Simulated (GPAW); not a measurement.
Planning a run of GPAW 26.7.0 on LiHF2 (C2/m). The input:

```python
import json
import numpy as np
from gpaw.mpi import world
from gpaw.response.g0w0 import G0W0

gw = G0W0('full.gpw',
    filename='gw',
    kpts=[0, 1],
    bands=(6, 10),
    ecut=78,
    nbands=51,
    integrate_gamma='WS',
    frequencies={'type': 'nonlinear', 'domega0': 0.1, 'omega2': 15.0},
    eta=0.1,
    nblocksmax=True)
gw.calculate()
res = {mode: {k: v for k, v in r.items() if k != 'sigma_eskwn'}
       for mode, r in gw.all_results.items()}

if world.rank == 0:
    with open('result.json', 'w') as f:
        json.dump(res, f, default=lambda x: x.tolist())
```

```sh
mpirun -n 4 gpaw python run.py
```

The stored states that it reads are on a 4×4×2 mesh. It takes space group C2/m (No. 12, monoclinic). Conventional cell: a = 5.095 Å, b = 3.070 Å, c = 4.903 Å, α = 90.00°, β = 121.02°, γ = 90.00°. Nearest to Li lie 6 F at 2.00 to 2.04 Å. H has 2 F at 1.14 Å nearest. Nearest to F lie 1 H at 1.14 Å and 3 Li at 2.00 to 2.04 Å. Farther neighbours and most contacts between anions are not listed.

Q: How long will it take on 4 MPI ranks of Arm Neoverse V1, shared host, and how much memory?

It took 21 s; on shared hardware allow 10 s to 42 s. Peak host memory was 0.9 GiB.

The screening grows as filled bands × empty bands × pairs of k points, times the square of the screening basis for the matrix.

[Paths, hosts, dates, memory and timing lines, banners, echoed tables and standing remarks are left out of the program output.]

[Logs are printed without paths, hosts, clocks, repeated set-up lines and the standing remarks that a program may print on its own settings, such as how far it seeks lower states.]

[Runs of the session that timed out or met a known fault of the program may be left out.]

[Hosts, paths, dates, database ids (printed as entryN), source tags and the programs' standing remarks are cut or masked in the printed files.]
